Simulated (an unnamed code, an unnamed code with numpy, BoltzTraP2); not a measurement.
# Band extrema and thermoelectric coefficients of Zn2SeS, part 3 of 3

How do electrons and holes move in Zn2SeS? Find the band edges, their curvature and the transport coefficients against doping.

unnamed code; DFT PBEsol+D4, scalar-relativistic, plane waves, PAW.

So far, gap on the ground-state mesh (eV): step 2 (a first look on a coarse mesh) 1.37; step 3 (relaxing the structure) 1.49; step 4 (tighter thresholds) 1.49. The relaxed cell has a = 3.860, c = 18.936 Å (conventional setting).

**6. Effective masses**

Central differences along 13 directions give the curvature at each extremum. Two step lengths are used, which the caption names.

input.yaml reads:

```yaml
crystal:
  lattice:
    - [1.9299568194, 1.1142610892, 6.3119542848]
    - [-1.9299568194, 1.1142610892, 6.3119542848]
    - [0.0, -2.2285221785, 6.3119542848]
  atoms:
    - { symbol: Zn, position: [0.0040085384, 0.0040085384, 0.0040085384] }
    - { symbol: Zn, position: [0.4961714889, 0.4961714889, 0.4961714889] }
    - { symbol: Se, position: [0.6242521556, 0.6242521556, 0.6242521556] }
    - { symbol: S, position: [0.1255668172, 0.1255668172, 0.1255668172] }
kpoints:
  mp_grid: { grid: [9, 9, 9] }
hamiltonian:
  xc: pbesol
  dispersion: d4
scf:
  occupations: { method: gaussian, width: 0.01 }
  n_extra_bands: 10
output:
  eigenvalues: true
  eigenstates:
    kpoints:
      - [0.0, 0.0, 0.0]
      - [0.002457297, -0.002457297, 0.0]
      - [0.001418721, 0.001418721, -0.002837443]
      - [0.00803663, 0.00803663, 0.00803663]
      - [0.002740759, -0.000734384, -0.002006375]
      - [0.000734384, -0.002740759, 0.002006375]
      - [0.007420327, 0.003945184, 0.005682755]
      - [-0.003945184, -0.007420327, -0.005682755]
      [... 98 more points cut here ...]
checkpoint:
  read: start.run
  write: ck
  compress: false
  write_wavefunctions: false
  write_every: 100000
```

Launch:

```sh
$ dft run input.yaml --threads 2 --pin off --max-ram 5120MiB --backend cpu --events-out ev --progress --plain --runs-dir out
```

Numbers of over 12 decimals in the logs are rounded to 6 here.

Log:

```text
[...]
Crystal: 4 atoms, lattice volume = 81.442 Å³
Basis set: ecut = 420 eV, 1617 PW (Γ), FFT grids on a1−a3, a2−a3, a3
Bands: 33, of which v1, the nominal top of the filled ones, is band 23 counted from 1 (22 counted from 0)
Symmetry: 6 space group operations
[...]
k-points: 85 of 729 (time reversal used)
[...]
SCF iter   3: F=-12874.586935 eV  HF=-12874.586935 eV  |F-HF|=2.06e-10  |Δ(HF+E_count)|=  3.82e-10  Δρ=5.09e-7  dr2=8.97e-11  ethr=1.00e-12  ⟨swp⟩=1.8  Hψ=8097  notcnv=0
SCF 1 converged in 3 iterations: F = -12874.586935 eV  dr2 = 8.97e-11
[...]
SCF converged after 3 iterations
Free energy (F): -12874.586935 eV
[...]
Internal energy: -12874.586935 eV  (E = F + TS)
E sigma→0 (E₀):  -12874.586935 eV
Fermi energy:    7.688780 eV
[...]
--- Band table (eV; the first three rows and the last of 85) ---
  k-point 0: bands = [... 19 lower, 5.6864, 6.7296, 6.9425, 6.9425, 8.4350, 9.7371, 12.7087, 12.7087, ... 6 higher]
  k-point 1: bands = [... 19 lower, 5.5493, 6.0017, 6.5742, 6.7210, 9.2258, 10.4240, 12.4013, 12.8505, ... 6 higher]
  k-point 2: bands = [... 19 lower, 4.6093, 5.2335, 6.1126, 6.2282, 10.2295, 11.0711, 11.9763, 12.8457, ... 6 higher]
  k-point 84: bands = [... 19 lower, 5.3082, 5.6498, 6.1144, 6.5679, 10.1566, 10.8263, 12.2508, 12.9983, ... 6 higher]
```

Wall time 12 s (2 threads of Intel Xeon Platinum 8488C (Sapphire Rapids), shared host); peak memory 0.51 GiB.

This step gave:

| Item | Value |
| --- | --- |
| gap | 1.492 eV |
| least direct gap at the extrema | 1.492 eV |

Principal masses from central differences at 0.008 and 0.03 1/Å; none where several bands meet, where no mass tensor could be fitted or where the gap at the point is too small for a parabola. Band extrema:

```
      band  point  k1  k2  k3  valleys in the zone  degeneracy  E - E_VBM (eV)  direct gap there (eV)  m1 (m_e)  m2 (m_e)  m3 (m_e)  DOS mass of one valley (m_e)  conductivity mass (m_e)  non-parabolicity (1/eV)
conduction      Γ   0   0   0                    1           1           1.492                  1.492     0.133     0.133     0.137                         0.134                    0.134                        -
   valence      Γ   0   0   0                    1           2               0                  1.492         -         -         -                             -                        -                        -
```

Cartesian directions of the cell. Directional masses, by row:

```
      band  point  branch from the edge  offset from the edge (eV)  m along 100 (m_e)  m along 010 (m_e)  m along 001 (m_e)  m along 110 (m_e)  m along 101 (m_e)  m along 011 (m_e)  m along 111 (m_e)
conduction      Γ                     1                          0              0.133              0.133              0.137              0.133              0.135              0.135              0.134
   valence      Γ                     1                          0              0.807              0.805               1.65              0.806               1.16               2.34               0.75
   valence      Γ                     2                          0              0.112              0.112               1.65              0.112              0.208               0.19              0.172
```

The band alignment (eV, zero at the valence-band maximum):

```
              energy (eV)
conduction Γ         1.49
   valence Γ         0.00
   valence Γ         0.00
```

The refined gap is 1.492 eV, within a few meV of the value on the ground-state mesh.

**7. Boltzmann transport at constant relaxation time**

Boltzmann transport with one relaxation time: doping only moves the chemical potential, and τ drops out of the Seebeck and Hall coefficients.

This step: DFT PBEsol+D4, scalar-relativistic, plane waves, PAW (unnamed code with numpy post-processing).

Numbers from this step:

```yaml
hole_density_of_states_mass_at_300_k: 1.3 m_e, all valleys
electron_density_of_states_mass_at_300_k: 0.139 m_e, all valleys; rough where light
gap_used: 1.492 eV
```

Rigid bands, constant relaxation time; rows that the mesh does not resolve are left out; y agrees with x. Transport, by row, the first 40 of 46 rows:

```csv
T (K),"doping (cm^-3, + holes)",mu - E_VBM (eV),S x (uV/K),S z (uV/K),sigma/tau x (1/(Ω m s)),sigma/tau z (1/(Ω m s)),kappa_e/tau x (W/(m K s)),kappa_e/tau z (W/(m K s)),S² sigma/tau x (W/(m K² s)),S² sigma/tau z (W/(m K² s)),"R_H, B along z (cm³/C)",Lorenz number (1e-8 V²/K²),conductivity mass (m_e),minority/majority carriers,mean S with tau ~ 1/DOS (uV/K)
300,-1.00e21,2.675,-20.9,-18.6,6.34e19,4.59e19,4.91e14,3.67e14,2.77e10,1.59e10,-0.00547,2.6,0.489,4.20e-47,31.6
300,-3.00e20,2.231,-15.2,-12.8,2.75e19,2.46e19,2.00e14,1.80e14,6.35e9,4.03e9,-0.0202,2.43,0.319,4.00e-39,1.1
300,-1.00e20,1.923,-24.7,-24.5,1.23e19,1.18e19,8.91e13,8.53e13,7.53e9,7.11e9,-0.0621,2.41,0.232,1.90e-33,-6
300,-3.00e19,1.712,-48,-47.6,4.61e18,4.46e18,3.24e13,3.14e13,1.06e10,1.01e10,-0.209,2.35,0.185,2.20e-29,-20.7
300,-1.00e19,1.602,-88.6,-88.5,1.75e18,1.70e18,1.14e13,1.11e13,1.37e10,1.33e10,-0.626,2.18,0.163,4.50e-27,-51.6
300,-3.00e18,1.533,-159.9,-160.3,5.61e17,5.44e17,3.37e12,3.25e12,1.43e10,1.40e10,-2.09,2,0.152,2.20e-25,-112.7
300,-1.00e18,1.492,-242.3,-243.4,1.92e17,1.86e17,1.10e12,1.05e12,1.13e10,1.10e10,-6.27,1.9,0.148,3.20e-24,-192
300,-1.00e17,1.427,-434.6,-436.1,1.95e16,1.88e16,1.08e11,1.03e11,3.68e9,3.56e9,-62.6,1.84,0.146,4.00e-22,-382.6
300,1.00e17,0.1529,737.6,733.1,6.14e15,1.55e15,3.41e10,8.73e9,3.34e9,8.33e8,94,1.85,0.611,4.10e-22,681
300,1.00e18,0.0932,539.3,534.9,6.14e16,1.55e16,3.41e11,8.73e10,1.79e10,4.43e9,9.38,1.85,0.611,4.10e-24,482.9
300,3.00e18,0.0643,445.1,440.6,1.84e17,4.64e16,1.02e12,2.62e11,3.65e10,9.02e9,3.11,1.86,0.611,4.40e-25,389.1
300,1.00e19,0.0317,342.8,338.4,6.14e17,1.54e17,3.42e12,8.78e11,7.22e10,1.77e10,0.918,1.86,0.611,3.80e-26,288.3
300,3.00e19,-9.00e-4,251.9,247.9,1.84e18,4.61e17,1.04e13,2.67e12,1.17e11,2.83e10,0.293,1.88,0.611,3.60e-27,201.2
300,1.00e20,-0.046,158.9,157.1,6.13e18,1.50e18,3.56e13,9.24e12,1.55e11,3.71e10,0.0787,1.95,0.614,1.90e-28,116.3
300,3.00e20,-0.1094,88.3,93.3,1.76e19,4.27e18,1.12e14,2.98e13,1.37e11,3.72e10,0.0224,2.14,0.644,5.40e-30,51.3
300,1.00e21,-0.2268,46.4,64.2,4.77e19,1.38e19,3.39e14,1.03e14,1.02e11,5.69e10,0.006,2.39,0.775,1.70e-32,13
600,-3.00e20,2.224,-30.6,-25.8,2.72e19,2.44e19,3.96e14,3.50e14,2.55e10,1.63e10,-0.0203,2.42,0.322,8.20e-20,1.5
600,-1.00e20,1.914,-49.8,-48.5,1.21e19,1.16e19,1.70e14,1.60e14,3.01e10,2.72e10,-0.0624,2.33,0.236,1.00e-16,-14.2
600,-3.00e19,1.698,-93,-92.4,4.46e18,4.31e18,5.81e13,5.59e13,3.85e10,3.68e10,-0.21,2.17,0.192,2.20e-14,-47
600,-1.00e19,1.579,-156,-155.6,1.65e18,1.60e18,1.98e13,1.91e13,4.01e10,3.86e10,-0.631,2,0.173,6.50e-13,-103
600,-3.00e18,1.49,-244.9,-244.8,5.18e17,5.02e17,5.90e12,5.68e12,3.11e10,3.01e10,-2.1,1.89,0.165,1.20e-11,-187.6
600,-1.00e18,1.425,-334.7,-334.8,1.75e17,1.70e17,1.96e12,1.88e12,1.96e10,1.90e10,-6.32,1.85,0.162,1.30e-10,-276
600,-1.00e17,1.302,-530.9,-531,1.77e16,1.71e16,1.95e11,1.88e11,4.98e9,4.82e9,-63.2,1.84,0.161,1.40e-8,-471.5
600,1.00e17,0.3663,828.6,840.7,5.72e15,1.46e15,6.11e10,1.96e10,3.93e9,1.04e9,76.6,1.83,0.655,1.40e-8,770.5
600,1.00e18,0.2471,630.2,642.3,5.72e16,1.46e16,6.11e11,1.96e11,2.27e10,6.04e9,7.66,1.83,0.655,1.40e-10,572.2
600,3.00e18,0.1901,535.7,547.9,1.72e17,4.39e16,1.83e12,5.89e11,4.92e10,1.32e10,2.55,1.83,0.655,1.50e-11,477.7
600,1.00e19,0.1269,432.4,444.8,5.71e17,1.46e17,6.12e12,1.97e12,1.07e11,2.89e10,0.761,1.84,0.656,1.40e-12,374.7
600,3.00e19,0.0674,339,352.2,1.71e18,4.38e17,1.84e13,5.94e12,1.96e11,5.43e10,0.251,1.85,0.659,1.40e-13,281.9
600,1.00e20,-0.0038,239.8,255.3,5.60e18,1.44e18,6.20e13,2.01e13,3.22e11,9.42e10,0.0724,1.9,0.668,1.10e-14,184.2
600,3.00e20,-0.0843,157.5,178.8,1.60e19,4.26e18,1.89e14,6.23e13,3.97e11,1.36e11,0.0225,2.02,0.699,7.60e-16,103.8
600,1.00e21,-0.212,90.3,119.6,4.58e19,1.43e19,5.95e14,2.10e14,3.73e11,2.05e11,0.00636,2.2,0.798,1.90e-17,45.7
900,-3.00e20,2.212,-47.4,-40.1,2.69e19,2.39e19,5.95e14,5.15e14,6.03e10,3.86e10,-0.0205,2.44,0.327,3.30e-13,1.2
900,-1.00e20,1.899,-74.7,-71.8,1.18e19,1.12e19,2.40e14,2.21e14,6.57e10,5.78e10,-0.063,2.24,0.243,5.60e-11,-24.5
900,-3.00e19,1.675,-131.9,-130.7,4.26e18,4.10e18,7.89e13,7.47e13,7.41e10,7.01e10,-0.212,2.05,0.201,3.40e-9,-74.5
900,-1.00e19,1.54,-205.9,-205,1.54e18,1.49e18,2.68e13,2.55e13,6.52e10,6.25e10,-0.637,1.93,0.185,5.80e-8,-144.3
900,-3.00e18,1.426,-300.7,-300,4.78e17,4.62e17,8.06e12,7.68e12,4.33e10,4.16e10,-2.12,1.86,0.179,8.30e-7,-237.2
900,-1.00e18,1.335,-392.7,-392,1.61e17,1.56e17,2.69e12,2.56e12,2.48e10,2.40e10,-6.37,1.84,0.177,8.10e-6,-328.5
900,-1.00e17,1.154,-589.2,-589,1.62e16,1.57e16,2.86e11,2.61e11,5.63e9,5.44e9,-63.6,1.92,0.176,8.40e-4,-525.2
900,1.00e17,0.6046,880.4,896.8,5.19e15,1.48e15,1.36e11,8.45e10,4.02e9,1.19e9,71,3.34,0.713,8.40e-4,627.9
900,1.00e18,0.426,687.5,717.2,5.17e16,1.46e16,8.30e11,3.21e11,2.45e10,7.52e9,7.19,1.86,0.716,8.40e-6,624.3
```

Mean of the diagonal. The Seebeck coefficient by p-type doping:

```csv
p-type doping (cm^-3),300 K (μV/K),600 K (μV/K),900 K (μV/K)
1.0e17,736,833,886
1.0e18,538,634,697
3.0e18,444,540,603
1.0e19,341,436,500
3.0e19,251,343,406
1.0e20,158,245,305
3.0e20,90,165,219
1.0e21,52.3,100,140
```

The density of states by energy, zero at the valence-band maximum; read off at these points:

energy (eV), density of states (states/eV/cell) and a bar:
```
     -1.4       3.35 ##############################
     -1.2       3.01 ###########################
     -1.0       2.14 ###################
     -0.8       1.59 ##############
     -0.6       1.23 ###########
     -0.4       1.02 #########
     -0.2       0.55 #####
      0.0       0.02 
      0.2       0.00 
      0.4       0.00 
      0.6       0.00 
      0.8       0.00 
      1.0       0.00 
      1.2       0.00 
      1.4       0.00 
      1.6       0.01 
      1.8       0.02 
      2.0       0.04 
      2.2       0.07 #
      2.4       0.10 #
      2.6       0.16 #
      2.8       0.58 #####
```

Settings: bands on 18×18×18 points, 3245 star functions (5 a point), sums on 120×120×120; no shift of the gap.

The thermal density-of-states mass of electrons, 0.14 mₑ, agrees with 0.13 mₑ from the curvature and the valley count.

**8. BoltzTraP2**

A public code on the same bands checks the own sums.

This step: DFT PBEsol+D4, scalar-relativistic, plane waves, PAW; rigid bands, constant relaxation time (BoltzTraP2 26.3.1).

Launch:

```sh
$ btp2 -vv -n 2 interpolate -m 5 -e -0.2 -E 0.2 boltztrap.boltztrap
$ btp2 -vv -n 2 integrate interpolation.bt2 300:801:250
```

Log:

```text
[... loader messages cut ...]
INFO    │ successfully loaded a VASP calculation
INFO    │ Fermi energy: 0.282557
INFO    │ Number of independent second-order linear response tensors: 2
INFO    │ Nvalence (before BANDANA) = 46.0
INFO    │ BANDANA output
INFO    │ 17 0.042977 0.129954 True
INFO    │ 18 0.069670 0.210294 True
INFO    │ 19 0.120709 0.215200 True
INFO    │ 20 0.135939 0.247308 True
INFO    │ 21 0.150722 0.255134 True
INFO    │ 22 0.183618 0.255134 True
INFO    │ 23 0.309979 0.429473 True
INFO    │ 24 0.357403 0.444968 True
INFO    │ 25 0.383075 0.483571 True
INFO    │ 26 0.441129 0.493638 True
INFO    │ 27 0.469029 0.542615 True
INFO    │ 28 0.478389 0.568625 True
INFO    │ Nvalence (after BANDANA chops off low and high lying bands) = 12.0
INFO    │ there are 580 irreducible k points in the input
INFO    │ 2900 irreducible k points have been requested
INFO    │ 12 unique rotations
INFO    │ 34800 total k points in the sphere
INFO    │ 3056 irreducible k points have been generated
INFO    │ the interpolation took 1.02 s
INFO    │ about to save the results to <dir>
INFO    │ saving the results took 0.195 s
INFO    │ successfully loaded a BT2 calculation
INFO    │ Fermi energy: 0.282557
INFO    │ sucessfully loaded interpolation.bt2
INFO    │ rebuilding the bands took 2.17 s
INFO    │ computing the DOS took 1.48 s
INFO    │ smoothing the DOS took 0.000763 s
INFO    │ Temperatures: [300. 550. 800.]
INFO    │ Fermi level from DFT: 0.282557
INFO    │ Refined Fermi level: 0.282661
INFO    │ Intrinsic chemical potential for each T: [0.28266069 0.28266069 0.28266069]
INFO    │ Chemical potentials: [0.0664706  0.06694522 0.06741984 ... 0.54773681 0.54821143 0.54868605]
INFO    │ computing the FD moments took 0.376 s
INFO    │ trace output file: interpolation.trace
INFO    │ conductivity/seebeck output file: interpolation.condtens
INFO    │ Hall coefficient output file: interpolation.halltens
INFO    │ JSON output file: interpolation.btj
```

The job ended after 9.9 s (2 threads; peak memory 0.95 GiB).

Resolved: 1.6 or more steps of the interpolation mesh to the thermal or Fermi wavevector, and some 400 points in the thermal shell; interpolated between the rows of .condtens and .halltens to the stated doping; y agrees with x. Transport, by row:

| T (K) | doping (cm^-3, + holes) | mu - E_VBM (eV) | S x (uV/K) | S z (uV/K) | sigma/tau x (1/(Ω m s)) | sigma/tau z (1/(Ω m s)) | kappa_e/tau x (W/(m K s)) | kappa_e/tau z (W/(m K s)) | R_H xyz, B along z (cm³/C) | resolved by the mesh |
| --- | --- | --- | --- | --- | --- | --- | --- | --- | --- | --- |
| 300 | -1.00e21 | 2.675 | -19.9 | -17.3 | 6.13e19 | 4.58e19 | 5.16e14 | 3.68e14 | -0.00573 | yes |
| 300 | -3.00e20 | 2.231 | -14.1 | -11.8 | 2.59e19 | 2.45e19 | 2.14e14 | 1.80e14 | -0.0215 | yes |
| 300 | -1.00e20 | 1.922 | -19.4 | -20.5 | 1.17e19 | 1.19e19 | 9.44e13 | 8.30e13 | -0.0657 | no |
| 300 | -3.00e19 | 1.714 | -53.6 | -52.4 | 4.96e18 | 4.55e18 | 2.95e13 | 3.12e13 | -0.193 | no |
| 300 | -1.00e19 | 1.604 | -88.7 | -89.8 | 1.83e18 | 1.69e18 | 1.04e13 | 1.10e13 | -0.596 | no |
| 300 | -1.00e18 | 1.493 | -234.3 | -242.3 | 1.93e17 | 1.83e17 | 1.13e12 | 1.04e12 | -6.29 | no |
| 300 | 1.00e18 | 0.094 | 541.9 | 533.4 | 6.05e16 | 1.52e16 | 3.15e11 | 8.82e10 | 9.42 | yes |
| 300 | 1.00e19 | 0.0325 | 343.4 | 337.6 | 6.11e17 | 1.52e17 | 3.24e12 | 8.86e11 | 0.931 | yes |
| 300 | 3.00e19 | -4.00e-4 | 249.4 | 247.9 | 1.85e18 | 4.52e17 | 1.02e13 | 2.68e12 | 0.302 | yes |
| 300 | 1.00e20 | -0.0457 | 155.8 | 157.8 | 6.08e18 | 1.48e18 | 3.72e13 | 9.23e12 | 0.0808 | yes |
| 300 | 3.00e20 | -0.1094 | 89 | 93.6 | 1.76e19 | 4.27e18 | 1.10e14 | 2.98e13 | 0.0223 | yes |
| 300 | 1.00e21 | -0.2267 | 45.8 | 63.8 | 4.77e19 | 1.39e19 | 3.40e14 | 1.03e14 | 0.00599 | yes |
| 550 | -1.00e21 | 2.659 | -37.9 | -37.1 | 6.37e19 | 4.72e19 | 9.81e14 | 7.77e14 | -0.00543 | yes |
| 550 | -3.00e20 | 2.226 | -27.4 | -23 | 2.71e19 | 2.44e19 | 3.69e14 | 3.24e14 | -0.0205 | yes |
| 550 | -1.00e20 | 1.916 | -45 | -43.6 | 1.21e19 | 1.16e19 | 1.59e14 | 1.49e14 | -0.0628 | yes |
| 550 | -3.00e19 | 1.702 | -86.3 | -86.6 | 4.57e18 | 4.38e18 | 5.35e13 | 5.17e13 | -0.206 | no |
| 550 | -1.00e19 | 1.585 | -147.8 | -147.4 | 1.67e18 | 1.61e18 | 1.85e13 | 1.80e13 | -0.626 | no |
| 550 | -1.00e18 | 1.439 | -323.1 | -323.1 | 1.77e17 | 1.71e17 | 1.86e12 | 1.77e12 | -6.36 | no |
| 550 | 1.00e18 | 0.2199 | 617.9 | 627.3 | 5.80e16 | 1.46e16 | 5.69e11 | 1.75e11 | 7.9 | yes |
| 550 | 1.00e19 | 0.1094 | 420.1 | 430 | 5.79e17 | 1.46e17 | 5.72e12 | 1.76e12 | 0.785 | yes |
| 550 | 3.00e19 | 0.0545 | 326.8 | 337.7 | 1.73e18 | 4.37e17 | 1.73e13 | 5.33e12 | 0.258 | yes |
| 550 | 1.00e20 | -0.0124 | 228.3 | 241.5 | 5.69e18 | 1.44e18 | 5.85e13 | 1.81e13 | 0.0736 | yes |
| 550 | 3.00e20 | -0.0897 | 147.7 | 166.5 | 1.63e19 | 4.25e18 | 1.77e14 | 5.66e13 | 0.0224 | yes |
| 550 | 1.00e21 | -0.2149 | 83.3 | 110.8 | 4.62e19 | 1.42e19 | 5.58e14 | 1.93e14 | 0.0063 | yes |
| 800 | -1.00e21 | 2.636 | -57.1 | -57.7 | 6.40e19 | 4.86e19 | 1.52e15 | 1.27e15 | -0.00539 | yes |
| 800 | -3.00e20 | 2.217 | -41.5 | -35 | 2.70e19 | 2.41e19 | 5.30e14 | 4.61e14 | -0.0204 | yes |
| 800 | -1.00e20 | 1.905 | -66.1 | -63.7 | 1.19e19 | 1.13e19 | 2.18e14 | 2.03e14 | -0.0628 | yes |
| 800 | -3.00e19 | 1.685 | -119.6 | -119.2 | 4.36e18 | 4.20e18 | 7.20e13 | 6.84e13 | -0.209 | yes |
| 800 | -1.00e19 | 1.556 | -191.8 | -191.2 | 1.58e18 | 1.52e18 | 2.45e13 | 2.35e13 | -0.631 | yes |
| 800 | -1.00e18 | 1.368 | -376.6 | -376.1 | 1.66e17 | 1.60e17 | 2.46e12 | 2.36e12 | -6.36 | yes |
| 800 | 1.00e18 | 0.3645 | 670.4 | 695.4 | 5.34e16 | 1.45e16 | 7.60e11 | 2.74e11 | 7.34 | yes |
| 800 | 1.00e19 | 0.2048 | 472.4 | 497.8 | 5.33e17 | 1.45e17 | 7.63e12 | 2.76e12 | 0.732 | yes |
| 800 | 3.00e19 | 0.1269 | 378.7 | 404.6 | 1.59e18 | 4.35e17 | 2.29e13 | 8.30e12 | 0.242 | yes |
| 800 | 1.00e20 | 0.0367 | 278.3 | 305.7 | 5.24e18 | 1.45e18 | 7.65e13 | 2.78e13 | 0.071 | yes |
| 800 | 3.00e20 | -0.0583 | 192.8 | 223.5 | 1.51e19 | 4.33e18 | 2.29e14 | 8.42e13 | 0.0226 | yes |
| 800 | 1.00e21 | -0.1978 | 115.7 | 150.2 | 4.44e19 | 1.48e19 | 7.26e14 | 2.81e14 | 0.00651 | yes |

Where its mesh resolves the carriers it lies within 2 µV/K of the own sums, in the mean over directions.

**9. Summary of results**

```json
{"gap": "1.492 eV, direct", "valence-band maximum": "Γ", "conduction-band minimum": "Γ", "electron masses (mₑ)": "0.133, 0.133, 0.137", "hole masses along [100], from the top branch down (mₑ)": "0.807, 0.112", "hole masses along [001], from the top branch down (mₑ)": "1.65, 1.65", "Seebeck coefficient at 300 K, n-type 1e19 cm⁻³ (x, y, z)": "-89, -89, -88 µV/K", "Seebeck coefficient at 300 K, p-type 1e19 cm⁻³ (x, y, z)": "343, 343, 338 µV/K"}
```

What this shows: Zn2SeS has a direct gap of 1.49 eV at this level, from Γ to Γ, with conductivity masses of 0.13 mₑ (from the curvature) for electrons and 0.61 mₑ (thermal average) for holes. The conduction valley is nearly isotropic. The valence top is 2-fold degenerate, so holes have several branches whose masses depend on direction. At 1e20 cm⁻³ and 300 K the power factor over τ is larger for holes, by a factor of 16; equal relaxation times are assumed, which favours heavy bands. BoltzTraP2 and the finer own interpolation differ by 1 µV/K in the median over 8 shared points, 2 at most. In a two-band k·p picture mₑ/m* = 1 + E_P/E_g, which gives a Kane energy of 10 eV: the mass scales with the gap, so a level that opens the gap makes the electrons heavier. Between 1e17 and 1e18 cm⁻³ the Seebeck coefficient of holes falls by 198 µV/K, the (k/e) ln 10 = 198 µV/K a decade of a non-degenerate gas. The Lorenz number goes from 1.85 there (1.86 for one parabolic band at constant τ) to 2.39 at 1e21 cm⁻³, near the degenerate limit of 2.44, in 1e-8 V²/K². Semilocal functionals usually give gaps that are too small, and light masses that are too light along with them. Spin–orbit coupling is left out, which can shift and split bands of the heavier elements.

[Launcher and loader lines and one remark on files are left out of these logs.]

[Logs are printed without paths, hosts, clocks, repeated set-up lines and the standing remarks that a program may print on its own settings, such as how far it seeks lower states.]

[Hosts, paths, dates, database ids (printed as entryN), source tags and the programs' standing remarks are cut or masked in the printed files.]
